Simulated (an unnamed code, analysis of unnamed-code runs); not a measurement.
# A hop of Si in Rb2SiAs2 (Ibam), charge −4, part 2 of 4

How high is the barrier when Si changes place in Rb2SiAs2 (Ibam)? The case: V_Si hop (3.2 Å), charge −4, in a cell of 40 host atoms with 1 Si taken out.

unnamed code; plane-wave PAW DFT, PBEsol; nudged elastic band between two relaxed defect structures at fixed charge in a uniform background.

So far: The structure; Relaxation of the start point, charge −4.

**3. Relaxation of the end point, charge −4**

Level of this step: plane-wave PAW DFT, PBEsol; relaxation of all atoms of a defect supercell at fixed charge in a uniform background (unnamed code).

The end point is relaxed in the same cell and settings, so that the two energies compare. Atoms more than 3.2 Å from the middle of the hop start where the first relaxation left them, the nearer ones on or close to their ideal places, with small random displacements.

Contents of qm4.end/input.yaml:

```yaml
crystal:
  lattice:
    - [0.0, 13.72846988, 6.37153979]
    - [7.22477582, 0.0, 6.37153979]
    - [7.22477582, 13.72846988, 0.0]
  atoms:
    - { symbol: Rb, position: [0.22651716, 0.30838813, 0.8937654] }
    - { symbol: Rb, position: [0.50157331, 0.51159678, 0.15762558] }
    - { symbol: Rb, position: [0.75435473, 0.76213475, 0.38816389] }
[... 4 atom lines left out ...]
    - { symbol: Rb, position: [0.80716061, 0.7274389, 0.07207896] }
[... 1 atom line left out ...]
    - { symbol: Rb, position: [0.34526415, 0.65473585, 0.5109495] }
[... 2 atom lines left out ...]
    - { symbol: Rb, position: [0.15473585, 0.84526415, 0.9890505] }
[... 4 atom lines left out ...]
    - { symbol: Si, position: [0.125, 0.625, 0.875] }
[... 5 atom lines left out ...]
    - { symbol: As, position: [0.00435744, 0.44113246, 0.88248614] }
[... 1 atom line left out ...]
    - { symbol: As, position: [0.54463205, 0.95932961, 0.36463077] }
[... 2 atom lines left out ...]
    - { symbol: As, position: [0.45820043, 0.04578196, 0.63226993] }
[... 1 atom line left out ...]
    - { symbol: As, position: [0.94030546, 0.50583571, 0.17230014] }
    - { symbol: As, position: [0.12062094, 0.87937906, 0.78150065] }
[... 4 atom lines left out ...]
    - { symbol: As, position: [0.37937906, 0.62062094, 0.71849935] }
[... 1 atom line left out ...]
    - { symbol: As, position: [0.88012152, 0.11328586, 0.21043244] }
total_charge: -4
basis:
  ecutwfc: 420
  xc_grid: 2
hamiltonian:
  xc: pbesol
kpoints:
  mp_grid: { grid: [1, 1, 1] }
scf:
  occupations: { method: fermi_dirac, width: 0.01 }
  max_iter: 120
output:
  forces: true
relax:
  f_tol: 0.02
  max_steps: 70
  random_displacement: { amplitude: 0.01, seed: 3413 }
```

The run is started by

```console
dft run input.yaml --threads 4 --pin off --max-ram 7536MiB --backend cpu --events-out ev --progress --plain --runs-dir out
```

Numbers of over 12 decimals in the logs are rounded to 6 here.

The log of the run:

```text
[...]
Crystal: 39 atoms, lattice volume = 1263.924 Å³
Basis set: ecut = 420 eV, 24677 PW (Γ), exchange–correlation on 216×144×216 points (8 copies of the dense FFT grid, shifted against one another)
Bands: 250, of which v1, the nominal top of the filled ones, is band 208 counted from 1 (207 counted from 0)
Symmetry: 1 space group operations
k-points: 1
[...]
SCF iter   1: F=—  HF=-132820.520026 eV  |F-HF|=—  |Δ(HF+E_count)|=         —  Δρ=1.80e-2  dr2=1.09e1  ethr=1.77e-3  ⟨swp⟩=6.0  Hψ=973  notcnv=0  defer=24
[...]
SCF iter  12: F=-132816.932152 eV  HF=-132816.932159 eV  |F-HF|=6.84e-6  |Δ(HF+E_count)|=   1.61e-6  Δρ=1.19e-5  dr2=9.19e-6  ethr=2.40e-9  ⟨swp⟩=3.0  Hψ=728  notcnv=0
SCF 1 converged in 12 iterations: F = -132816.932152 eV  dr2 = 9.19e-6
[...]
- { symbol: Si, position: [0.124262, 0.624144, 0.375873] }
    - { symbol: Si, position: [0.125448, 0.625711, 0.874636] }
    - { symbol: Si, position: [0.624346, 0.124004, 0.875743] }
    - { symbol: Si, position: [0.873822, 0.374160, 0.126321] }
    - { symbol: Si, position: [0.374397, 0.874221, 0.125755] }
    - { symbol: Si, position: [0.622438, 0.122853, 0.377662] }
    - { symbol: Si, position: [0.874238, 0.373945, 0.625832] }
    - { symbol: As, position: [0.037823, 0.454977, 0.870640] }
    - { symbol: As, position: [0.284977, 0.713389, 0.119757] }
    - { symbol: As, position: [0.557456, 0.993406, 0.329722] }
    - { symbol: As, position: [0.787039, 0.212995, 0.618317] }
    - { symbol: As, position: [0.213534, 0.784754, 0.382151] }
    - { symbol: As, position: [0.492675, 0.057747, 0.620093] }
    - { symbol: As, position: [0.713413, 0.286604, 0.881443] }
    - { symbol: As, position: [0.954555, 0.538408, 0.137057] }
[...]
- { symbol: As, position: [0.130335, 0.368097, 0.465478] }
    - { symbol: As, position: [0.368348, 0.577491, 0.743709] }
    - { symbol: As, position: [0.629900, 0.866827, 0.965306] }
    - { symbol: As, position: [0.885136, 0.118159, 0.205901] }
[key lines of the parts left out:]
SCF converged after 7 iterations
Free energy (F): -132819.443120 eV
Fermi energy:    6.504135 eV
```

Wall time 41 s (4 threads of Intel Xeon Platinum 8375C at 2.90GHz (Ice Lake), shared host); peak memory 1.6 GiB; 2.5 min of CPU time.

Step by step:

```csv
step,energy less that of the first step (eV),largest force component (eV/Å)
1,0.0000,1.4035
2,-1.2516,0.8250
3,-2.1137,0.2267
4,-2.4332,0.1015
5,-2.4738,0.1789
6,-2.5053,0.0386
7,-2.5094,0.0301
8,-2.5110,0.0092
```

The atoms that moved most (Å, from the sites as typed, ahead of the random displacement, the mean shift of all atoms taken out):

```csv
atom,dx,dy,dz,length
Rb3,0.369,-0.305,-0.347,0.592
Rb6,-0.373,0.304,-0.343,0.591
Rb1,-0.372,0.297,-0.347,0.589
Rb8,0.365,-0.294,-0.344,0.581
Rb10,0.267,0.306,0.218,0.461
Rb13,-0.260,-0.308,0.217,0.458
As26,-0.005,-0.305,0.298,0.427
As29,-0.001,0.304,0.295,0.424
```

Neighbours of Si18 at the end:

```csv
atom,distance (Å)
As32,2.361
As37,2.362
As24,2.426
As31,2.426
Si20,3.206
Rb13,3.265
Rb10,3.266
Rb8,3.627
Rb1,3.627
```

Numbers from this step:

```yaml
free_energy: -132819.4431 eV
r_m_s_move_of_the_farther_half_of_the_atoms: 0.1051 Å
largest_move_from_the_ideal_geometry_of_this_structure_a_common_shift_of_the_far_atoms_taken_out: 0.4837 Å
```

The relaxation gained 2.511 eV and ended with a largest force component of 0.0092 eV/Å. The end lies within 1 meV of the start.

(Part 2 of 4 ends here.)

[Logs are printed without paths, hosts, clocks, repeated set-up lines and the standing remarks that a program may print on its own settings, such as how far it seeks lower states.]

[Hosts, paths, dates, database ids (printed as entryN), source tags and the programs' standing remarks are cut or masked in the printed files.]
